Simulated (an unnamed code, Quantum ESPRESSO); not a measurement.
# RbBr (Pm-3m): third-order response

Aim: Raman and infrared lines of RbBr (Pm-3m).

Program: Quantum ESPRESSO 8.0 development, patched. Level of theory: DFT LDA, scalar-relativistic, plane waves, PseudoDojo norm-conserving pseudopotentials. Results are calculated unless marked as measured.

This is a report of a sequence of runs, with most program output left out.

## Step 1: The starting structure

It takes space group Pm-3m (No. 221, cubic). Conventional cell: a = 4.126 Å, b = 4.126 Å, c = 4.126 Å, α = 90.00°, β = 90.00°, γ = 90.00°. Nearest to Rb lie 8 Br at 3.57 Å. Nearest to Br lie 8 Rb at 3.57 Å. Farther neighbours and most contacts between anions are not listed.

## Step 2: A first look

Before anything dear is run, a loose run with smearing shows whether this is a metal and how far the cell is from rest.

Contents of probe.in:

```
&control
   calculation = 'scf'
   prefix = 'x'
   outdir = './tmp'
   pseudo_dir = './pseudo'
   tprnfor = .true.
   tstress = .true.
   verbosity = 'high'
/
&system
   ibrav = 0
   nat = 2
   ntyp = 2
   ecutwfc = 44.0
   occupations = 'smearing'
   smearing = 'gaussian'
   degauss = 0.01
/
&electrons
   conv_thr = 1.0d-07
   mixing_beta = 0.7
   electron_maxstep = 100
/
ATOMIC_SPECIES
 Rb     85.4678  Rb.upf
 Br     79.9040  Br.upf
CELL_PARAMETERS angstrom
     4.126077300    0.000000000    0.000000000
     0.000000000    4.126077300    0.000000000
     0.000000000    0.000000000    4.126077300
ATOMIC_POSITIONS crystal
 Rb     0.000000000   0.000000000   0.000000000
 Br     0.500000000   0.500000000   0.500000000
K_POINTS automatic
 4 4 4 0 0 0
```

Launch:

```bash
$ OMP_NUM_THREADS=1 mpirun -n 2 pw.x -nk 2 -in probe.in > probe.out
```

Numbers from this step:

| Item | Value |
| --- | --- |
| volume per atom | 35.12 Å³ |
| pressure | -2 GPa |
| gap on the k-mesh | 3.671 eV |

A gap of 3.7 eV opens on this mesh, so the crystal is taken as an insulator; the start stands at -2 GPa.

## Step 3: Relaxing the cell and atoms

The relaxation runs at a cutoff a fifth above that of the response, since stress converges more slowly with the basis than frequencies do. Forces and stress are brought to rest with tight thresholds.

Contents of relax.in:

```
&control
   calculation = 'vc-relax'
   prefix = 'x'
   outdir = './tmp'
   pseudo_dir = './pseudo'
   tprnfor = .true.
   tstress = .true.
   forc_conv_thr = 2.0d-05
   etot_conv_thr = 1.0d-07
   nstep = 40
/
&system
   ibrav = 0
   nat = 2
   ntyp = 2
   ecutwfc = 53
   occupations = 'fixed'
   nbnd = 10
/
&electrons
   conv_thr = 1.0d-11
   mixing_beta = 0.7
   electron_maxstep = 100
/
&ions
/
&cell
   press_conv_thr = 0.2
/
ATOMIC_SPECIES
 Rb     85.4678  Rb.upf
 Br     79.9040  Br.upf
CELL_PARAMETERS angstrom
     4.126077300    0.000000000    0.000000000
     0.000000000    4.126077300    0.000000000
     0.000000000    0.000000000    4.126077300
ATOMIC_POSITIONS crystal
 Rb     0.000000000   0.000000000   0.000000000
 Br     0.500000000   0.500000000   0.500000000
K_POINTS automatic
 6 6 6 0 0 0
```

Launch:

```bash
$ OMP_NUM_THREADS=1 mpirun -n 2 pw.x -nk 2 -in relax.in > relax.out
```

The steps of the relaxation:

```
step  energy less that of the first step (eV)  largest force (eV/Å)  pressure (GPa)  volume (Å³)
   1                                   0.0000                0.0000           -1.98        70.24
   2                                  -0.0085                0.0000           -1.86        69.54
   3                                  -0.0200                0.0000           -1.66        68.49
   4                                  -0.0346                0.0000           -1.32        66.93
   5                                  -0.0494                0.0000           -0.72        64.63
   6                                  -0.0544                0.0000            0.13        62.08
   7                                  -0.0545                0.0000           -0.01        62.45
   8                                  -0.0545                0.0000            0.00        62.43
   9                                  -0.0543                0.0000            0.00        62.43
```

```
conventional cell, symmetrised  before  after   change
                         a (Å)   4.126  3.967   -3.9 %
                         b (Å)   4.126  3.967   -3.9 %
                         c (Å)   4.126  3.967   -3.9 %
              volume (Å³/atom)   35.12  31.21  -11.1 %
```

The relaxed structure:

```cif
data_structure
_symmetry_space_group_name_H-M 'P 1'
_symmetry_Int_Tables_number 1
_cell_length_a 3.9670
_cell_length_b 3.9670
_cell_length_c 3.9670
_cell_angle_alpha 90.000
_cell_angle_beta 90.000
_cell_angle_gamma 90.000
_cell_volume 62.43
loop_
_atom_site_label
_atom_site_type_symbol
_atom_site_fract_x
_atom_site_fract_y
_atom_site_fract_z
_atom_site_occupancy
Rb1 Rb 0.00000 0.00000 0.00000 1
Br2 Br 0.50000 0.50000 0.50000 1
```

The last row of the table of steps is pw.x's closing run on a basis chosen anew for the final cell, so its energy can jump.

This step gave:

```
volume per atom   : 31.21 Å³
pressure          : 0.001 GPa
gap on the k-mesh : 4.112 eV
```

The volume changes by -11.1 % from the cell with which this run began.

## Step 4: Self-consistent run for the response

Perturbation theory inherits every error of the wavefunctions, so the threshold is set near the limit of the arithmetic. With a gap, occupations are fixed, which also allows the response to an electric field.

Contents of scf.in:

```
&control
   calculation = 'scf'
   prefix = 'x'
   outdir = './tmp'
   pseudo_dir = './pseudo'
   tprnfor = .true.
   tstress = .true.
/
&system
   ibrav = 0
   nat = 2
   ntyp = 2
   ecutwfc = 44.0
   occupations = 'fixed'
   nbnd = 10
/
&electrons
   conv_thr = 1.0d-12
   mixing_beta = 0.7
   electron_maxstep = 100
/
ATOMIC_SPECIES
 Rb     85.4678  Rb.upf
 Br     79.9040  Br.upf
CELL_PARAMETERS angstrom
     3.966950084    0.000000000    0.000000000
     0.000000000    3.966950084    0.000000000
     0.000000000    0.000000000    3.966950084
ATOMIC_POSITIONS crystal
 Rb     0.000000000   0.000000000   0.000000000
 Br     0.500000000   0.500000000   0.500000000
K_POINTS automatic
 6 6 6 0 0 0
```

Launch:

```bash
$ OMP_NUM_THREADS=1 mpirun -n 2 pw.x -nk 2 -in scf.in > scf.out
```

Numbers from this step:

* pressure: -0.04500 GPa

The cell stands at -0.045 GPa, close enough for phonons.

## Step 5: Linear response at Γ

At q = 0 one unit cell holds all displacements; symmetry groups them into irreducible representations that are solved one by one. The response to a field gives ε∞ and the Born charges, which polar modes need. Third-order response adds the Raman tensors.

Contents of ph.in:

```
phonons
&inputph
   prefix = 'x'
   outdir = './tmp'
   fildyn = 'g.dyn'
   tr2_ph = 1.0d-18
   epsil = .true.
   lraman = .true.
   elop = .true.
/
0.000000000000 0.000000000000 0.000000000000
```

Launch:

```bash
$ OMP_NUM_THREADS=1 mpirun -n 2 ph.x -nk 2 -in ph.in > ph.out
```

This step gave:

```
miss of the charge sum rule                                       : 0.004040 e
largest acoustic frequency at the zone centre before the sum rule : 0.14 cm⁻¹
highest optical zone-centre mode (no LO-TO term)                  : 88.77 cm⁻¹
lowest optical zone-centre mode                                   : 88.77 cm⁻¹
mean high-frequency dielectric constant                           : 3.176
largest Born charge in size (third of the trace)                  : 1.234 e
```

Born charge (rows field, columns displacement), before the sum rule (e), principal values of the symmetric part by kind of site:

```
atom  atoms with these values    low  middle   high   mean
 Rb1                        1   1.23    1.23   1.23   1.23
 Br2                        1  -1.23   -1.23  -1.23  -1.23
```

In full for Br2:

```
-1.23  0.00  0.00
 0.00 -1.23  0.00
 0.00  0.00 -1.23
```

High-frequency dielectric tensor:

```
3.18 0.00 0.00
0.00 3.18 0.00
0.00 0.00 3.18
```

The acoustic modes at Γ come out as far as 0.1 cm⁻¹ from zero, where they should vanish, a small numerical error; the Born charges miss their sum rule by 0.0040 e, which is good.

## Step 6: Modes with the sum rule

A rigid shift of the crystal must cost nothing, but grids and finite bases break this; the acoustic sum rule is imposed before the matrix is diagonalised again. With Born charges the intensities follow, and the static dielectric tensor.

Contents of dynmat.in:

```
&input
   fildyn = 'g.dyn'
   asr = 'simple'
   fileig = 'dynmat.eig'
   lperm = .true.
/
```

Launch:

```bash
$ dynmat.x -in dynmat.in > dynmat.out
```

Read from the output:

```
mean static dielectric constant : 6.849
```

Unit eigenvectors of the mass-weighted matrix after the sum rule; no LO-TO term. The modes at Γ (shares of kinetic energy by element, %):

```
mode  frequency (cm⁻¹)  symmetry  Rb %  Br %
   1               0.0  acoustic    52    48
   2               0.0  acoustic    52    48
   3               0.0  acoustic    52    48
   4              88.8       T1u    48    52
   5              88.8       T1u    48    52
   6              88.8       T1u    48    52
```

Displacements in mode 5 (88.8 cm⁻¹), the largest set to 1:
```
Rb1  0.00  0.00 -0.93
Br2  0.00  0.00  1.00
```

Degenerate modes summed, no LO-TO term. Infrared lines, with heights relative to the strongest:

```
position (cm⁻¹)  lines merged  label  IR intensity, relative
             89             3    T1u                     100
```

Static dielectric tensor (ions relaxed, fixed cell):

```
6.85 0.00 0.00
0.00 6.85 0.00
0.00 0.00 6.85
```

The rule moves no optical mode by more than 0.1 cm⁻¹.

## Step 7: Sum rules set otherwise (asr no)

Without the rule the raw error of the acoustic modes shows.

Contents of dynmat.in:

```
&input
   fildyn = 'g.dyn'
   asr = 'no'
   fileig = 'dynmat.eig'
   lperm = .true.
/
```

Launch:

```bash
$ dynmat.x -in dynmat.in > dynmat.out
```

This step gave:

```yaml
mean_static_dielectric_constant: 6.850
```

Zone-centre frequencies as printed; negative means imaginary. Modes:

```
mode  frequency (cm⁻¹)
   1              0.14
   2              0.14
   3              0.14
   4             88.77
   5             88.77
   6             88.77
```

Against the first rule no mode moves by more than 0.2 cm⁻¹.

## Step 8: Sum rules set otherwise: a sum rule for molecules or wires on a crystal

This rule also removes rotations, which suits molecules and not a crystal; it is tried to see the harm.

Contents of dynmat.in:

```
&input
   fildyn = 'g.dyn'
   asr = 'zero-dim'
   fileig = 'dynmat.eig'
   lperm = .true.
/
```

Launch:

```bash
$ dynmat.x -in dynmat.in > dynmat.out
```

The run ended normally, but on settings that are not sound.

The fault: a sum rule for molecules or wires on a crystal; 2 optical modes are projected out to zero frequency, as if they were rotations, and the static dielectric tensor is spoilt.

For a crystal the rule has to be 'simple' or 'crystal'.

Zone-centre frequencies as printed; negative means imaginary. Modes:

```
mode  frequency (cm⁻¹)
   1                 0
   2                 0
   3                 0
   4                 0
   5                 0
   6             88.77
```

## Step 9: The LO-TO splitting (1 0 0)

A longitudinal polar mode sets up a macroscopic field that stiffens it; the term hangs on the direction from which q goes to zero.

Contents of dynmat.in:

```
&input
   fildyn = 'g.dyn'
   asr = 'simple'
   fileig = 'dynmat.eig'
   q(1) = 1.0
   q(2) = 0.0
   q(3) = 0.0
/
```

Launch:

```bash
$ dynmat.x -in dynmat.in > dynmat.out
```

This step gave:

```yaml
highest_mode_moved_by_the_lo_to_term: 130.4 cm⁻¹
```

Zone-centre frequencies as printed; negative means imaginary. Modes:

```
mode  frequency (cm⁻¹)
   1                 0
   2                 0
   3                 0
   4             88.77
   5             88.77
   6             130.4
```

The field moves one mode, from 89 to 130 cm⁻¹; the others stay.

## Step 10: The same in the unnamed code

A second program on the same cell, potentials, cutoff and meshes tests the implementation of the phonon response, not its convergence. Its field response is summed in its own way. Its k mesh is centred on Γ.

This step: DFT LDA, scalar-relativistic, plane waves, PseudoDojo norm-conserving pseudopotentials (unnamed code).

Contents of input.yaml:

```yaml
crystal:
  lattice:
    - [3.966950084, 0.0, 0.0]
    - [0.0, 3.966950084, 0.0]
    - [0.0, 0.0, 3.966950084]
  atoms:
    - { symbol: Rb, position: [0.0, 0.0, 0.0] }
    - { symbol: Br, position: [0.5, 0.5, 0.5] }
kpoints:
  mp_grid: { grid: [6, 6, 6] }
hamiltonian:
  xc: lda
  pseudopotentials: { kind: nc, accuracy: standard }
scf:
  occupations: { method: fixed }
output:
  eigenvalues: true
basis:
  ecutwfc: 598.65
phonons:
  method: dfpt
  dielectric: true
  rigid_motions: translations
  raman: true
```

Launch:

```bash
$ dft run input.yaml --threads 2 --pin off --max-ram 4096MiB --backend cpu --events-out ev --progress --plain --runs-dir out
```

The job ended after 35 s (2 threads; peak memory 0.62 GiB).

Numbers from this step:

```
sum-rule residual before enforcement             : 1.73e-4 eV/Å²
miss of the charge sum rule                      : 3.48e-4 e
estimated error of the dielectric tensor         : 0.006700
estimated error of the Born charges              : 0.009580 e
highest optical zone-centre mode (no LO-TO term) : 88.76 cm⁻¹
lowest optical zone-centre mode                  : 88.76 cm⁻¹
mean high-frequency dielectric constant          : 3.168
largest Born charge in size (third of the trace) : 1.229 e
mean static dielectric constant                  : 6.830
highest mode moved by the LO-TO term             : 130.3 cm⁻¹
```

Transverse modes. Lines of the infrared spectrum (strongest = 100):

```
position (cm⁻¹)  label  IR intensity ((D/Å)²/amu), degenerate modes summed, relative
             89    T1u                                                           100
```

## Step 11: The two compared: QE PseudoDojo and the unnamed code, PseudoDojo

Numbers from this step:

- root-mean-square difference: 0.01 cm⁻¹
- largest difference: 0.01 cm⁻¹

Frequencies side by side, by row:

```
q (reciprocal lattice)  mode  QE PseudoDojo (cm⁻¹)  unnamed, PseudoDojo (cm⁻¹)
                 0 0 0     1                     0                          0
                 0 0 0     2                     0                          0
                 0 0 0     3                     0                          0
                 0 0 0     4                 88.77                      88.76
                 0 0 0     5                 88.77                      88.76
                 0 0 0     6                 88.77                      88.76
```

The two runs side by side. Further quantities:

```
                                                                               quantity  QE PseudoDojo  unnamed, PseudoDojo
                                                                                mean ε∞          3.176               3.168
largest Born charge in size (e; the first before, the second after the charge sum rule)          1.234               1.229
                                                       summed IR intensity ((D/Å)²/amu)          2.542               2.533
```

At the zone centre the largest difference (acoustic modes at Γ apart) is 0.01 % of the highest mode.

## Step 12: Outcome

| Quantity | Value |
| --- | --- |
| space group after relaxation | Pm-3m |
| volume per atom | 31.2 Å³ |
| gap on the k-mesh | 4.11 eV |
| highest optical zone-centre mode (no LO-TO term) | 88.8 cm⁻¹ |
| highest mode moved by the LO-TO term | 130.4 cm⁻¹ |
| mean high-frequency dielectric constant | 3.18 |
| largest Born charge in size (third of the trace) | 1.23 e |
| mean static dielectric constant | 6.85 |
| imaginary optical modes at the zone centre (no q mesh in this session) | none |
| largest difference from the unnamed code, PseudoDojo | 0.01 cm⁻¹ |

No mode is Raman active in this structure; the strongest infrared line lies at 89 cm⁻¹. At the LDA level the optical modes of RbBr (Pm-3m) at the zone centre (no LO-TO term) lie at 89 cm⁻¹. Along the directions run, the highest mode that the macroscopic field moves lies at 130 cm⁻¹. Lattice motion raises the mean dielectric constant from 3.176 to 6.849. The Born charge of Br is -1.234 e against a formal charge of -1, somewhat above it. The Lyddane-Sachs-Teller relation holds: (ωLO/ωTO)² is 2.16 and ε₀/ε∞ is 2.16. QE PseudoDojo and the unnamed code, PseudoDojo agree to 0.01 cm⁻¹ (0.01 % of the highest mode compared) on all solved modes but the acoustic ones at Γ, without the LO-TO term. These are harmonic frequencies at zero temperature: anharmonic shifts and linewidths and thermal expansion are left out. The build is a development version in which the Raman tensors of release 7.5 are mended; dynmat.x leaves out the electro-optic term of LO lines. The structure comes from a database and need not be the phase that is stable at ambient conditions.

[Host names and launcher messages were left out of these logs when they were recorded.]

[Logs are printed without paths, hosts, clocks, repeated set-up lines and the standing remarks that a program may print on its own settings, such as how far it seeks lower states.]

[Hosts, paths, dates, database ids (printed as entryN), source tags and the programs' standing remarks are cut or masked in the printed files.]
